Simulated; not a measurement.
## Second-order optical response of SiC (Moissanite)

How strongly does SiC (Moissanite) double the frequency of light?

Program: an electronic-structure code. Level of theory: DFT, PBE, plane-wave PAW, default files, scalar-relativistic, independent-particle optical response without local fields. Results are calculated unless marked as measured.

### 1. The starting structure

It takes space group P6_3mc (No. 186, hexagonal). The conventional cell has a = 3.076 Å, b = 3.076 Å, c = 5.048 Å, α = 90.00°, β = 90.00°, γ = 120.00°. Si has 4 C at 1.87 to 1.94 Å nearest. Nearest to C lie 4 Si at 1.87 to 1.94 Å. Farther neighbours are not listed.

Coordinates:

```cif
data_structure
_symmetry_space_group_name_H-M 'P6_3mc'
_symmetry_Int_Tables_number 186
_cell_length_a 3.0760
_cell_length_b 3.0760
_cell_length_c 5.0480
_cell_angle_alpha 90.000
_cell_angle_beta 90.000
_cell_angle_gamma 120.000
_cell_volume 41.36
loop_
_atom_site_label
_atom_site_type_symbol
_atom_site_symmetry_multiplicity
_atom_site_Wyckoff_symbol
_atom_site_fract_x
_atom_site_fract_y
_atom_site_fract_z
_atom_site_occupancy
Si1 Si 2 b 0.66667 0.33333 0.50000 1
C1 C 2 b 0.66667 0.33333 0.88500 1
```

### 2. Ground state and bands

First the ground state: is it a metal or has it a gap?

This step: DFT, PBE, plane-wave PAW, default files, scalar-relativistic, ground state.

Input file input.yaml:

```yaml
crystal:
  lattice:
    - [3.076, 0.0, 0.0]
    - [-1.538, 2.663894142, 0.0]
    - [0.0, 0.0, 5.048]
  atoms:
    - { symbol: Si, position: [0.6666666667, 0.3333333333, 0.5] }
    - { symbol: Si, position: [0.3333333333, 0.6666666667, 0.0] }
    - { symbol: C, position: [0.6666666667, 0.3333333333, 0.885] }
    - { symbol: C, position: [0.3333333333, 0.6666666667, 0.385] }
kpoints:
  mp_grid: { grid: [8, 8, 5] }
  band_path:
    path:
      - [[0.0, 0.0, 0.0], [0.5, 0.0, 0.0], [0.33333333, 0.33333333, 0.0], [0.0, 0.0, 0.0], [0.0, 0.0, 0.5], [0.5, 0.0, 0.5], [0.33333333, 0.33333333, 0.5], [0.0, 0.0, 0.5]]
      - [[0.5, 0.0, 0.5], [0.5, 0.0, 0.0]]
      - [[0.33333333, 0.33333333, 0.0], [0.33333333, 0.33333333, 0.5]]
    npoints: 6
scf:
  occupations: { method: fermi_dirac, width: 0.05 }
  n_extra_bands: 8
hamiltonian:
  xc: pbe
  pseudopotentials: { kind: paw }
output:
  forces: true
  stress: true
  populations: true
  write_bands: true
  write_density: true
  write_potential: true
  elf: true
  volumetric_format: npy
```

Launch:

```
dft run input.yaml --threads 4 --pin off --max-ram 8192MiB --backend cpu --events-out ev --progress --plain --runs-dir out
```

Numbers of over 12 decimals in the logs are rounded to 6 here.

Output:

```text
[...]
Crystal: 4 atoms, lattice volume = 41.364 Å³
Basis set: ecut = 420 eV, 785 PW (Γ), exchange–correlation on 48×48×72 points (8 copies of the dense FFT grid, shifted against one another)
Bands: 16, of which v1, the nominal top of the filled ones, is band 8 counted from 1 (7 counted from 0)
[...]
Space group: P63mc (ITA 186), of the structure as read, at distance tolerance 3.5e-5 Å
k-points: 30 of 320 (time reversal used)
[...]
preconditioner: auto → none  [insulator: Δε(μ)=2.555 eV  Ē_g=14.030 eV  σ=0.050 eV  W_gap=1.00  n_scr=2 (ndim 8)  ℏωp=23.1 eV  f_vac=0.000  D(μ)=0.00/eV (n_scr^D=0)  ε∞_Penn≈3.7]
[...]
SCF 1 converged in 6 iterations: F = -1774.264894 eV  dr2 = 1.26e-10
[...]
SCF converged after 6 iterations
Free energy (F): -1774.264894 eV
[...]
Fermi energy:    11.023662 eV
[...]
```

It took 0.96 s on 4 threads of Arm Neoverse V2, shared host; peak memory 0.45 GiB.

Numbers from this step:

| Quantity | Value |
| --- | --- |
| free energy | -1774.2649 eV |
| Fermi energy | 11.02 eV |
| gap by band count | 2.580 eV |
| electrons | 16 |
| symmetry operations | 12 |
| pressure | 3.694 GPa |
| gap on the k-mesh | 2.580 eV |
| volume | 41.36 Å³ |
| gap on the path | 2.325 eV |
| least direct gap on the path | 4.079 eV |

There is a gap, 2.32 eV on the path. The cell is left with a pressure of 3.7 GPa and forces up to 0.75 eV/Å, as it stands unrelaxed at this level.

### 3. Spectrum

With the density converged, the vertical transitions are summed over the zone.

This step: DFT, PBE, plane-wave PAW, default files, scalar-relativistic, independent-particle optical response without local fields.

input.yaml, the sections that differ from step 2:

```yaml
kpoints:
  mp_grid: { grid: [8, 8, 5] }
scf:
  occupations: { method: fixed }
output:
  optics:
    e_range: [0, 20]
    de: 0.05
    sigma: 0.15
    nscf_kmesh: { grid: [12, 12, 5] }
    bands: { spectra_wanted_up_to: 20 }
# crystal, hamiltonian: as in step 2
```

Output:

```text
[...]
Crystal: 4 atoms, lattice volume = 41.364 Å³
Basis set: ecut = 420 eV, 785 PW (Γ)
Bands: 12, of which v1, the nominal top of the filled ones, is band 8 counted from 1 (7 counted from 0)
Symmetry: 12 space group operations
[...]
k-points: 30 of 320 (time reversal used)
[...]
SCF iter   1: F=—  HF=-1774.264978 eV  |F-HF|=—  |Δ(HF+E_count)|=         —  Δρ=2.40e-3  dr2=2.54e-3  ethr=1.77e-3  ⟨swp⟩=4.5  Hψ=2087  notcnv=0  defer=57
[...]
SCF iter   7: F=-1774.264962 eV  HF=-1774.264962 eV  |F-HF|=8.19e-12  |Δ(HF+E_count)|=  1.79e-10  Δρ=1.20e-7  dr2=3.60e-12  ethr=1.00e-12  ⟨swp⟩=4.5  Hψ=1553  notcnv=0
SCF 1 converged in 7 iterations: F = -1774.264962 eV  dr2 = 3.60e-12
[...]
NSCF: frozen V_eff on 57 k-points
[...]
output.optics: what the bands over the 31 summed would add to eps1, eps2 and the energy-loss function is held between a lower and an upper bound (8 Lanczos steps). eps1, eps2 and their loss function (loss_summed_bands) are given on every row as the summed bands alone make them. Along an axis, on a row where the two bounds hold the loss function to about 1 % of the greater of itself and 0.5 % of |1/eps|, its cell (loss_completed) is given, with the completed eps1 and eps2 that it is formed of (a cell that is left empty reads nan in the table and null in the record). The two bounds hold it so along every axis on all 401 rows up to 20.000 eV. [rest of the remark cut]
SCF converged after 7 iterations
Free energy (F): -1774.264962 eV
[...]
Internal energy: -1774.264962 eV  (E = F + TS)
E sigma→0 (E₀):  -1774.264962 eV
Fermi energy:    9.784197 eV
[...]
--- Band table (eV; the first three rows and the last of 30) ---
  k-point 0: bands = [... 4 lower, 8.2273, 9.5073, 9.5073, 9.7842, 14.4016, 15.7946, 16.2903, 16.2903]
  k-point 1: bands = [... 4 lower, 8.3335, 8.7104, 9.3663, 9.3663, 14.5817, 16.3595, 16.3595, 16.5982]
  k-point 2: bands = [... 4 lower, 8.6253, 8.6253, 9.0183, 9.0183, 15.1089, 15.9268, 16.6739, 16.6739]
  k-point 29: bands = [... 4 lower, 3.9767, 4.7468, 7.5481, 7.9827, 14.1410, 14.9451, 15.4556, 16.5468]
```

Run time: 14 s. Hardware: 4 threads; peak memory 0.73 GiB.

In the SCF lines HF is the Harris–Foulkes energy and dr2 the Hartree energy of the density residual, in eV; the loop may stop once dr2 is under the threshold and the program's other checks hold. Hψ counts applications of the Hamiltonian.

This step gave:

```
electronic dielectric constant ε∞, mean over x, y and z (by symmetry where fewer were run) : 7.294
absorption onset, first axis (α over 10⁴ cm⁻¹, or the direct gap if that lies higher)      : 4.648 eV
main peak of Im epsilon, first axis                                                        : 6.484 eV
least direct gap on the mesh                                                               : 4.079 eV
bands summed                                                                               : 31
spectra valid up to                                                                        : 27.31 eV
program's estimate of the k-sum error in Im epsilon                                        : 0.05 %
electrons in the f-sum                                                                     : 13.55
```

The Im ε has structure finer than the step of the table below, so its rows give means over 0.5 eV, whole bins alone (the curve runs from 0 to 20 eV). Peaks (eV: height): E ∥ x or y 6.50: 21.6; E ∥ z 6.50: 21.3, 7.40: 18.6.

Im ε against photon energy; means over each step:

| photon energy (eV) | E ∥ x or y | E ∥ z |
| --- | --- | --- |
| 4.0 | 1.1e-4 | 4.0e-5 |
| 4.5 | 0.0795 | 0.456 |
| 5.0 | 1.52 | 7.33 |
| 5.5 | 4.51 | 11.1 |
| 6.0 | 14.3 | 16.2 |
| 6.5 | 21.2 | 19.9 |
| 7.0 | 17.9 | 14.7 |
| 7.5 | 12.4 | 16.9 |
| 8.0 | 12.9 | 11.9 |
| 8.5 | 11.8 | 9.59 |
| 9.0 | 10.0 | 8.89 |
| 9.5 | 7.91 | 6.20 |
| 10.0 | 6.05 | 5.05 |
| 10.5 | 4.73 | 4.34 |
| 11.0 | 3.85 | 3.67 |
| 11.5 | 3.38 | 3.16 |
| 12.0 | 2.90 | 2.72 |
| 12.5 | 2.42 | 2.34 |
| 13.0 | 2.05 | 1.94 |
| 13.5 | 1.72 | 1.62 |
| 14.0 | 1.43 | 1.32 |
| 14.5 | 1.23 | 1.10 |
| 15.0 | 1.06 | 0.915 |
| 15.5 | 0.904 | 0.795 |
| 16.0 | 0.776 | 0.694 |
| 16.5 | 0.656 | 0.627 |
| 17.0 | 0.560 | 0.579 |
| 17.5 | 0.488 | 0.518 |
| 18.0 | 0.425 | 0.446 |
| 18.5 | 0.384 | 0.379 |
| 19.0 | 0.336 | 0.336 |
| 19.5 | 0.269 | 0.325 |

### 4. Second-order susceptibility

Perturbation theory gives the static χ(2) as a third derivative of the energy, with local fields and without empty bands; it vanishes with a centre of inversion.

This step: DFT, PBE, plane-wave PAW, default files, scalar-relativistic, static second-order response by perturbation theory.

Edit input.yaml of step 3 so:

```diff
@@ -17,8 +17,3 @@
   pseudopotentials: { kind: paw }
-output:
-  optics:
-    e_range: [0, 20]
-    de: 0.05
-    sigma: 0.15
-    nscf_kmesh: { grid: [12, 12, 5] }
-    bands: { spectra_wanted_up_to: 20 }
+dielectric:
+  raman: true
```

Output:

```text
[...]
Crystal: 4 atoms, lattice volume = 41.364 Å³
Basis set: ecut = 420 eV, 785 PW (Γ), exchange–correlation on 48×48×72 points (8 copies of the dense FFT grid, shifted against one another)
Bands: 12, of which v1, the nominal top of the filled ones, is band 8 counted from 1 (7 counted from 0)
[...]
k-points: 93 of 320 (irreducible under 2 space group operations, time reversal used)
[...]
SCF 1 converged in 7 iterations: F = -1774.264894 eV  dr2 = 3.34e-12
[...]
DFPT response loops at Γ: preconditioner auto → Resta (q_TF=auto, 2.329 Å⁻¹)  ε∞=4.8 (no band partly filled); β = 1.00, the filter's whole step (`scf.mixing.beta` (0.50) is not read by the response loops at its default; to damp them type it under 1.00, their step now; it binds the ground state too); Broyden in place of MSR1
[...]
Bands: 9, of which v1, the nominal top of the filled ones, is band 8 counted from 1 (7 counted from 0)
k-points: 224
[...]
SCF 1 converged in 5 iterations: F = -1774.264991 eV  dr2 = 1.61e-11
[...]
SCF converged after 7 iterations
Free energy (F): -1774.264894 eV
[...]
Fermi energy:    9.784123 eV
[...]
ε∞ (high-frequency dielectric tensor):
[...]
solved inside a basis spanned on kpoints, on 14×14×8 k-points transformed towards the longest dipole: ε∞ is read to err by 2.3e-2, Z* by 1.3e-2 e (field_mesh: kpoints solves on kpoints); Z* is corrected for what the basis lacks
[...]
```

The job ended after 1.7 min (4 threads; peak memory 1.7 GiB; 6.8 min of CPU time).

Read-outs, printed or worked out from the files:

```
largest chi(2) component at low energy : 12.23 pm/V
```

Static second-order susceptibility; symmetry ties some of these components together. Chi2, by row:

```
component  χ(2) (pm/V)  d (pm/V)
      xxz       -12.23     -6.12
      yyz       -12.23     -6.12
      zzz         3.17      1.59
```

### 5. Outcome

| Property | Result |
| --- | --- |
| gap on the path | 2.32 eV |
| least direct gap on the path | 4.08 eV |
| electronic dielectric constant ε∞, mean over x, y and z (by symmetry where fewer were run) (independent particles) | 7.29 |
| absorption onset, first axis (α over 10⁴ cm⁻¹, or the direct gap if that lies higher) | 4.65 eV |
| main peak of Im epsilon, first axis | 6.48 eV |
| largest chi(2) component at low energy (second-order susceptibility) | 12.2 pm/V |

**Reading.** The largest component at low energy is 12.2 pm/V. In the base spectrum excitons and phonon-assisted transitions are missing, and so are local fields; PBE gaps are as a rule too small, which pulls the onset down and ε∞ up. In the base run ε includes the program's bounded estimate of what the bands above those summed add.

[Logs are printed without paths, hosts, clocks, repeated set-up lines and the standing remarks that a program may print on its own settings, such as how far it seeks lower states.]

[Hosts, paths, dates, database ids (printed as entryN), source tags and the programs' standing remarks are cut or masked in the printed files.]
